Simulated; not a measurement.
# MgO (Periclase, Fm-3m) under uniaxial strain along [110], part 3 of 3

Wanted: the shifts of the zone-centre modes of MgO (Periclase, Fm-3m) with strain.

DFT LDA, scalar-relativistic, plane waves, PAW; PAW set soft_1.

So far, highest optical mode at the zone centre (no LO-TO term) (cm⁻¹): step 4 (modes at rest) 407; step 6 (strain 4 %) 451.

The database entry behind the starting cell differs from later determinations by our own check (about 0.1 % long), so it need not match the best structure at ambient conditions.

## 7. A member of the series: uniaxial strain of -4 % along [110] (continued)

Step by step:

| step | energy less that of the first step (eV) | largest force component (eV/Å) | pressure (GPa) | volume (Å³) |
| --- | --- | --- | --- | --- |
| 1 | 0.0000 | 0.0000 | 5.72 | 17.48 |
| 2 | 0.0000 | 0.0000 | 5.41 | 17.51 |
| 3 | 0.0000 | 0.0000 | 5.02 | 17.54 |
| 4 | 0.0000 | 0.0000 | 5.01 | 17.54 |
| 5* | -0.0002 | 0.0000 | 5.04 | 17.54 |
| 6 | -0.0002 | 0.0000 | 5.02 | 17.55 |
| 7* | -0.0002 | 0.0000 | 5.02 | 17.55 |

Relaxation steps marked * repeat the geometry before them on a plane-wave basis chosen anew for their cell, so energy and pressure can jump there.

Forces are held to the 8 operations that the run works with; a distortion that breaks them can't arise in this run.

| conventional cell, symmetrised | before | after | change |
| --- | --- | --- | --- |
| a (Å) | 2.824 | 2.824 | +0.0 % |
| b (Å) | 2.952 | 2.956 | +0.1 % |
| c (Å) | 4.193 | 4.203 | +0.2 % |
| volume (Å³/atom) | 8.74 | 8.77 | +0.4 % |

Final coordinates:

```
O Mg
1.0
    -0.04655    2.04366    2.10152
     2.04366   -0.04655    2.10152
     1.99711    1.99711    0.00000
O Mg
1 1
Direct
  0.50000 0.50000 0.50000
  0.00000 0.00000 0.00000
```

Numbers from this step:

```
pressure          : 5.016 GPa
gap on the k-mesh : 5.079 eV
volume per atom   : 8.773 Å³
```

The forces vanish by symmetry.

## 8. Zone-centre modes of the member: uniaxial strain of -4 % along [110]

The zone-centre modes follow for uniaxial strain of -4 % along [110].

Input file input.yaml:

```yaml
crystal:
  lattice:
    - [-0.0465516753, 2.0436617576, 2.101518382]
    - [2.0436617576, -0.0465516753, 2.101518382]
    - [1.9971100823, 1.9971100823, 0.0]
  atoms:
    - { symbol: O, position: [0.5, 0.5, 0.5] }
    - { symbol: Mg, position: [0.0, 0.0, 0.0] }
kpoints:
  mp_grid: { grid: [12, 12, 12] }
hamiltonian:
  xc: lda
  pseudopotentials: { kind: paw, paw: { folder: soft_1 }, xc_functional: pbe }
scf:
  occupations: { method: fixed }
output:
  eigenvalues: true
phonons:
  method: dfpt
```

Command:

```
dft run input.yaml --threads 4 --pin off --max-ram 10240MiB --backend cpu --events-out ev --progress --plain --runs-dir out
```

Numbers of over 12 decimals in the logs are rounded to 6 here.

The program printed:

```text
[...]
Crystal: 2 atoms, lattice volume = 17.545 Å³
Basis set: ecut = 420 eV, 335 PW (Γ), exchange–correlation on 40×40×40 points (8 copies of the dense FFT grid, shifted against one another)
Bands: 12, of which v1, the nominal top of the filled ones, is band 8 counted from 1 (7 counted from 0)
Symmetry: 8 space group operations
k-points: 476 of 1728 (irreducible under 4 space group operations)
[...]
k-point 1: bands = [... 4 lower, -8.7574, 8.1236, 8.2333, 8.5113, 14.1933, 23.6496, 23.9914, 24.7981]
  k-point 2: bands = [... 4 lower, -8.4949, 7.0370, 8.0985, 8.3350, 15.1278, 22.2774, 24.4979, 25.0521]
  k-point 475: bands = [... 4 lower, -7.1047, 4.0369, 6.8346, 7.4282, 17.4634, 19.1706, 21.7880, 27.8168]
[...]
ASR residual: 1.993e-4 → 0.000e0 eV/Å²; symmetrization residual: 8.827e-7 eV/Å²
  ASR residual per site (eV/Å²): 1.99e-4 6.21e-5
  Γ frequencies (cm⁻¹): 0.00 0.00 0.00 364.55 458.29 467.50
[...]
[key lines of the parts left out:]
SCF converged after 8 iterations
Free energy (F): -2460.029607 eV
Fermi energy:    8.669402 eV
```

Run time: 7.6 s. Hardware: 4 threads of Arm Neoverse V2, shared host; peak memory 0.51 GiB.

Numbers from this step:

- sum-rule residual before enforcement: 1.99e-4 eV/Å²
- highest optical mode at the zone centre (no LO-TO term): 467.5 cm⁻¹
- lowest optical zone-centre mode: 364.6 cm⁻¹

Without the LO-TO term. Patterns of degenerate modes are one choice out of their space. Modes at Γ, with each element's share of the kinetic energy:

| mode | frequency (cm⁻¹) | symmetry | O % | Mg % |
| --- | --- | --- | --- | --- |
| 1 | 0.0 | acoustic | 40 | 60 |
| 2 | 0.0 | acoustic | 40 | 60 |
| 3 | 0.0 | acoustic | 40 | 60 |
| 4 | 364.6 | B1u | 60 | 40 |
| 5 | 458.3 | B3u | 60 | 40 |
| 6 | 467.5 | B2u | 60 | 40 |

Without the LO-TO term the lowest optical mode is real, 365 cm⁻¹, and the highest lies at 467.5 cm⁻¹.

Between step 4 and this run (strain -4 %) the value for the highest optical mode at the zone centre (no LO-TO term) moves from 407 cm⁻¹ to 468 cm⁻¹ (+15 %).

## 9. The series together

The members are set side by side, also those not shown above.

Stress is positive in compression; energies are extrapolated to zero smearing, and E0 is that at rest; the edges not held and the atoms are relaxed in each cell. State of the crystal along the series:

| strain (%) | stress along the axis (GPa) | free strain along [-110] (%) | free strain along [001] (%) | E - E0 (meV/atom) | gap on mesh (eV) |
| --- | --- | --- | --- | --- | --- |
| -4 | 15.04 | 0.4754 | 1.019 | 16.36 | 5.079 |
| -3 | 10.94 | 0.331 | 0.7764 | 8.977 | 5.08 |
| -2 | 7.067 | 0.2034 | 0.5243 | 3.883 | 5.071 |
| -1 | 3.423 | 0.09243 | 0.264 | 0.9367 | 5.054 |
| 0 | -0.009545 | 0 | 0 | 0 | 5.029 |
| 1 | -3.223 | -0.08049 | -0.2742 | 0.8964 | 4.915 |
| 2 | -6.24 | -0.1436 | -0.5507 | 3.546 | 4.8 |
| 3 | -9.062 | -0.1914 | -0.8303 | 7.808 | 4.684 |
| 4 | -11.7 | -0.2249 | -1.112 | 13.59 | 4.568 |

Without the LO-TO term; optical modes are counted from below at rest and tracked from member to member by their patterns, and modes that stay within 0.3 cm⁻¹ of each other stand once; labels, where given, are those at rest; the edges not held and the atoms are relaxed in each cell. Optical modes along the series:

| strain (%) | optical mode 1 T1u, moving along [-110] (cm⁻¹) | optical mode 2 T1u, moving along [110] (cm⁻¹) | optical mode 3 T1u, moving along [001] (cm⁻¹) |
| --- | --- | --- | --- |
| -4 | 467.5 | 458.3 | 364.6 |
| -3 | 452.5 | 446.4 | 375 |
| -2 | 437.4 | 433.9 | 385.6 |
| -1 | 422.3 | 420.8 | 396.4 |
| 0 | 407.1 | 407.1 | 407.1 |
| 1 | 391.8 | 392.8 | 418 |
| 2 | 376.5 | 378 | 428.9 |
| 3 | 361.1 | 362.6 | 439.8 |
| 4 | 345.7 | 346.6 | 450.6 |

Value and slope at zero strain of a cubic (a lower polynomial where under five rows exist) through the rows within 2 % of rest. Slopes at rest:

| mode | frequency (cm⁻¹) | shift per percent of strain (cm⁻¹) | shift per GPa of compressive stress (cm⁻¹) |
| --- | --- | --- | --- |
| optical mode 1 T1u, moving along [-110] | 407.1 | -15.24 | 4.59 |
| optical mode 2 T1u, moving along [110] | 407.1 | -13.97 | 4.21 |
| optical mode 3 T1u, moving along [001] | 407.1 | 10.81 | -3.25 |

## 10. Results

| Property | Result |
| --- | --- |
| members | 9 |
| highest optical mode at the zone centre (no LO-TO term), at rest | 407.1 cm⁻¹ |
| Young’s modulus along [110] | 332 GPa |
| optical mode 1 T1u, moving along [-110], shift per percent | -15.24 cm⁻¹ |
| optical mode 2 T1u, moving along [110], shift per percent | -13.97 cm⁻¹ |
| optical mode 3 T1u, moving along [001], shift per percent | 10.81 cm⁻¹ |

In words: The stress changes by 3.32 GPa for each percent, a Young’s modulus of 332 GPa along [110]. For each percent the free edges respond with -0.09 % along [-110] and -0.27 % along [001]. The strain lowers the symmetry: the level at 407.1 cm⁻¹ splits, into 467.5, 458.3 and 364.6 cm⁻¹ at -4 %. The fastest shift in the table of slopes is -15.2 cm⁻¹ for each percent (optical mode 1 T1u, moving along [-110]), or 4.6 cm⁻¹ for each GPa of compressive stress. For small strain, the measured shift of a line that Raman or infrared light can see, divided by its slope, estimates the stress, if the state of stress is of this kind. For infrared-active modes these slopes hold for the transverse lines; longitudinal ones carry the field and shift otherwise. These are harmonic frequencies at zero temperature: anharmonic shifts, linewidths and thermal expansion are left out. The PAW files were made for PBE; the program adapts parts of them to the functional of the run, but their partial waves stay those of PBE, an approximation that was not tested in this session. Only the zone centre was solved, so an instability at another wavevector cannot show here.

[Logs are printed without paths, hosts, clocks, repeated set-up lines and the standing remarks that a program may print on its own settings, such as how far it seeks lower states.]

[Hosts, paths, dates, database ids (printed as entryN), source tags and the programs' standing remarks are cut or masked in the printed files.]
